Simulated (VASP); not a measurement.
# Energy levels at Γ in cubic silicon carbide from an sp³ nearest-neighbour tight-binding model

I want a hand check on the band structure of cubic, zincblende SiC at Γ. The depth of the valence band tells me where photoemission should find its lower edge, and the conduction levels give the energies of direct transitions at Γ. None of these separations is the fundamental gap, which is indirect in this crystal.

I use one s and three p orbitals per atom, orthogonal to one another, with hopping only between nearest neighbours. This leaves out excited s and d orbitals, which matter most for the conduction levels.

## Two-by-two problems at Γ

I expand the crystal state in Bloch sums of the atomic orbitals and solve $H\mathbf c=\varepsilon\mathbf c$. At Γ every phase factor is 1, so each coupling is a plain sum over the four neighbours, which lie along

$$
\tfrac{1}{\sqrt3}(1,1,1),\quad \tfrac{1}{\sqrt3}(1,-1,-1),\quad \tfrac{1}{\sqrt3}(-1,1,-1),\quad \tfrac{1}{\sqrt3}(-1,-1,1).
$$

With direction cosines $l,m,n$, the sums are

$$
\sum V_{ss}=4V_{ss},\qquad \sum l\,V_{sp\sigma}=0,\qquad \sum lm\,(V_{pp\sigma}-V_{pp\pi})=0,
$$

$$
E_{xx}=\sum\left[l^2V_{pp\sigma}+(1-l^2)V_{pp\pi}\right]=\tfrac43V_{pp\sigma}+\tfrac83V_{pp\pi}.
$$

The s and p sums therefore decouple, as do the three p directions. With $a$ for the anion C and $c$ for the cation Si, the s problem is

$$
\begin{pmatrix}\varepsilon_s^a&4V_{ss}\\4V_{ss}&\varepsilon_s^c\end{pmatrix},
\qquad
(\varepsilon_s^a-\varepsilon)(\varepsilon_s^c-\varepsilon)=(4V_{ss})^2,
$$

$$
\varepsilon=\frac{\varepsilon_s^a+\varepsilon_s^c}{2}\pm\sqrt{\delta_s^2+(4V_{ss})^2},\qquad \delta_s=\frac{\varepsilon_s^c-\varepsilon_s^a}{2}.
$$

Each p direction has the same form, with p levels and $E_{xx}$.

## Fixing the hoppings

For the s-s hopping I let the crystal potential vanish. The bonding s state becomes the constant wave at zero energy. The next waves are the eight with $\mathbf G=(2\pi/a)(\pm1,\pm1,\pm1)$, where $a$ is now the cubic lattice constant. They fall into two sets of four, with phase $-i$ or $+i$ at the second atom. If $F_A$ and $F_B$ are the sums over these sets, $F_A+iF_B$ has opposite amplitudes on the two atoms: it is the antibonding s state. For equal atoms the model separation is $8|V_{ss}|$, so with $a=4d/\sqrt3$

$$
8|V_{ss}|=\frac{\hbar^2}{2m_0}\,3\left(\frac{2\pi}{a}\right)^2=\frac{\hbar^2}{2m_0}\frac{9\pi^2}{4d^2},
\qquad |V_{ss}|=\frac{9\pi^2}{64}\frac{\hbar^2}{m_0d^2}.
$$

The same eight waves also contain both p-like triplets, at one energy. This matching would give $E_{xx}=0$, so it can't supply the p-p coupling. I take that from diamond, where the two atoms are equal and the triplets lie $2E_{xx}^0$ apart, and assume

$$
E_{xx}=E_{xx}^0\left(\frac{d_0}{d}\right)^2.
$$

For the diagonal terms I use free-atom levels, assuming that the shifts from charge transfer and from the Madelung potential largely cancel. The comparison with the Kohn-Sham bands puts this to the test.

| quantity | symbol | value | unit | origin |
| --- | --- | --- | --- | --- |
| bond length | $d$ | 1.887 | Å | from the cell |
| s level of C | $\varepsilon_s^a$ | −0.5009 | Ha | tabulated LDA level of the free atom (pymatgen's element data) |
| p level of C | $\varepsilon_p^a$ | −0.1992 | Ha | tabulated LDA level of the free atom (pymatgen's element data) |
| s level of Si | $\varepsilon_s^c$ | −0.3981 | Ha | tabulated LDA level of the free atom (pymatgen's element data) |
| p level of Si | $\varepsilon_p^c$ | −0.1533 | Ha | tabulated LDA level of the free atom (pymatgen's element data) |
| bond length of C | $d_0$ | 1.531 | Å | from the cell |
| separation of the threefold conduction and valence levels at Γ in C | $2E_{xx}^0$ | 5.620 | eV | computed [1] |

[1] Computed: VASP 6.6.1, plane waves and PAW, Kohn-Sham DFT, LDA.

Constants: $\hbar^2/2m_0$ = 3.81 eV Å²; $E_h$ = 27.211 eV.

## The s-like levels

$$
4|V_{ss}|=4\times\frac{9\pi^2}{64}\times\frac{2\times3.81\ \mathrm{eV\,Å^2}}{(1.887\ \mathrm{Å})^2}=11.88\ \mathrm{eV}
$$

$$
\delta_s=\frac{(-0.3981+0.5009)\times27.211\ \mathrm{eV}}{2}=1.399\ \mathrm{eV}
$$

$$
\Gamma_{1c}-\Gamma_{1v}=2\sqrt{1.399^2+11.88^2}\ \mathrm{eV}=23.92\ \mathrm{eV}
$$

## The p-like levels

$$
E_{xx}=\frac{5.620\ \mathrm{eV}}{2}\left(\frac{1.531}{1.887}\right)^2=1.850\ \mathrm{eV}
$$

$$
\delta_p=\frac{(-0.1533+0.1992)\times27.211\ \mathrm{eV}}{2}=0.6245\ \mathrm{eV}
$$

$$
\Gamma_{15c}-\Gamma_{15v}=2\sqrt{0.6245^2+1.850^2}\ \mathrm{eV}=3.905\ \mathrm{eV}
$$

The polarity of the valence top is

$$
\alpha_p=\frac{\delta_p}{\sqrt{\delta_p^2+E_{xx}^2}}=\frac{0.6245}{3.905/2}=0.32.
$$

The weight on carbon is $\partial\varepsilon/\partial\varepsilon_p^a=(1+\alpha_p)/2$, about two thirds with the free-atom levels. It is only as good as $\delta_p$, and a larger $\delta_p$ would raise it.

## Valence width and s-like conduction level

The width is the bonding p level less the bonding s level:

$$
W=\frac{\varepsilon_p^a+\varepsilon_p^c-\varepsilon_s^a-\varepsilon_s^c}{2}-\frac{\Gamma_{15c}-\Gamma_{15v}}{2}+\frac{\Gamma_{1c}-\Gamma_{1v}}{2}
$$

$$
W=\frac{0.5465\times27.211\ \mathrm{eV}}{2}-\frac{3.905\ \mathrm{eV}}{2}+\frac{23.92\ \mathrm{eV}}{2}=17.44\ \mathrm{eV}
$$

The s-like conduction level then lies above the valence top by

$$
E_0=23.92\ \mathrm{eV}-17.44\ \mathrm{eV}=6.480\ \mathrm{eV}.
$$

As a cruder check on the width, I treat the eight valence electrons per cell as a free gas. Filling a sphere with two electrons per state gives $n=k_F^3/3\pi^2$. Here $a=4.358$ Å and the cell volume is $a^3/4=20.69$ Å³, so

$$
E_F=\frac{\hbar^2}{2m_0}(3\pi^2n)^{2/3}=3.81\left(\frac{3\pi^2\times8}{20.69}\right)^{2/3}\mathrm{eV}=19.35\ \mathrm{eV}.
$$

## Against the Kohn-Sham bands

The reference is a plane-wave density-functional calculation in the local density approximation (LDA). It is not fully matched to the diamond run that supplies the p-p coupling. Both use the LDA functional, but the silicon carbide run has PAW datasets made for the PBE functional, while the diamond run has LDA ones. The silicon carbide cell is also under tension, whereas the diamond cell is nearly free of stress, so the two bond lengths in the distance scaling are not of the same kind. I left out a matched pair of runs and can't say how far this shifts the differences below. The small one in $E_0$ deserves the least trust.

| quantity | model | reference value | unit | model less reference |
| --- | --- | --- | --- | --- |
| separation of the s-like levels, against the Kohn-Sham bands | 23.92 | 21.62 (a) | eV | +2.30 (+10.6 %) |
| separation of the p-like levels | 3.905 | 7.184 (a) | eV | −3.28 (−46 %) |
| valence width, tight binding | 17.44 | 15.34 (a) | eV | +2.10 (+13.7 %) |
| valence width, free electrons | 19.35 | 15.34 (a) | eV | +4.01 (+26 %) |
| s-like conduction level | 6.480 | 6.277 (a) | eV | +0.20 |

(a) Full calculation, as in [1].

The model puts the p-like conduction level below the s-like one; the fuller calculation has them the other way round. Three errors push the same way: the p-like separation is too small, the s-like separation is too large, and the mean s and mean p levels lie too close together. Mending the p-like separation alone would not restore the order, because lowering the valence top also raises $E_0$.

The largest error is in the p-like separation, which is too small by 3.28 eV. The distance scaling alone can't explain that miss. Without it, the coupling would return to its diamond value and give a separation of 5.620 eV, to which $\delta_p$ adds little in quadrature. That is still short of 7.184 eV. The separation fixes only the sum $\delta_p^2+E_{xx}^2$, but that is enough to show how large $\delta_p$ must be for a given coupling. Half the reference separation is 7.184 / 2 = 3.592, in eV, and its square is 3.592 × 3.592 = 12.90. The full diamond coupling is 5.620 / 2 = 2.810, with the square 2.810 × 2.810 = 7.90. That leaves 12.90 − 7.90 = 5.00 for $\delta_p^2$, where the free atoms give only 0.6245 × 0.6245 = 0.390. So even with the full diamond coupling $\delta_p$ is more than three times too small, and with the scaled coupling nearly five times. Within the model, unless p orbitals couple more strongly across the Si–C bond than across the shorter bond of diamond, the assumed cancellation of shifts fails for the p levels. The weight on carbon at the valence top would then be four fifths or more, not two thirds. I left out silicon, whose coupling would test the scaling from the side of the longer bond.

The s-like separation is too large by 2.30 eV. A larger $\delta_s$ would only increase it, so within the model the free-electron hopping must be too strong by about a tenth or more.

Both errors widen the valence band, since each separation enters $W$ with a factor of one half: half of 2.30 eV, or about 1.2 eV, comes from the s levels, and half of 3.28 eV, or about 1.6 eV, from the p levels. The distance between the mean s and mean p levels is about 0.7 eV too small and takes part of this back. The free-electron width is worse still. A gas has no gap, and opening one lowers the filled states near the top.

The close value of $E_0$ is a cancellation: the excess of 2.30 eV in the s-like separation is nearly matched by the 2.10 eV excess in $W$. Nor does it promise a good optical transition energy, because LDA conduction levels lie too low against experiment.

I would use this estimate to catch a gross error in the valence width or the s-like separation, but not to order the conduction levels or to read off the polarity of the valence top.

## The limiting input

The input that limits the p-like separation is most likely $\delta_p$, the half-difference of the free-atom p levels. A simple sensitivity hides this, because at the model's own values the separation responds mainly to the coupling. Differentiating the p-like separation $S_p=2\sqrt{\delta_p^2+E_{xx}^2}$ gives

$$
\frac{dS_p}{S_p}=(1-\alpha_p^2)\frac{dE_{xx}}{E_{xx}},
$$

with a factor of about 0.9. This ranks the effect of small changes, not the errors in the inputs. If $\delta_p$ were large enough to mend the separation at the same coupling, the factor would drop to about a quarter, and $\delta_p$ would have the greater weight. If $E_{xx}$ alone were to mend the separation, it would have to nearly double, which would put it well above its value in diamond. Whichever of the two mends it, with the mean p level held fixed, the width falls by about 1.6 eV, towards the reference, while $E_0$ rises by the same amount and loses its agreement.

Wall times in the study that this comes from, which may hold more runs than are used here (VASP, LDA, 2 atoms), all on 4 MPI ranks of Intel Xeon 6975P-C (Granite Rapids), shared host:

| run | formula | k-mesh | cutoff | runs | wall time |
| --- | --- | --- | --- | --- | --- |
| SCF | SiC | 6×6×6 | 420 eV | 1 | 1.4 s |
| cell relaxation | C | 10×10×10 | 520 eV | 2 | 1.8 to 2.8 s each |
| SCF and bands | C | 10×10×10 | 460 eV | 1 | 2.8 s |

[Starting structures of one or more of these runs were taken from the Crystallography Open Database.]
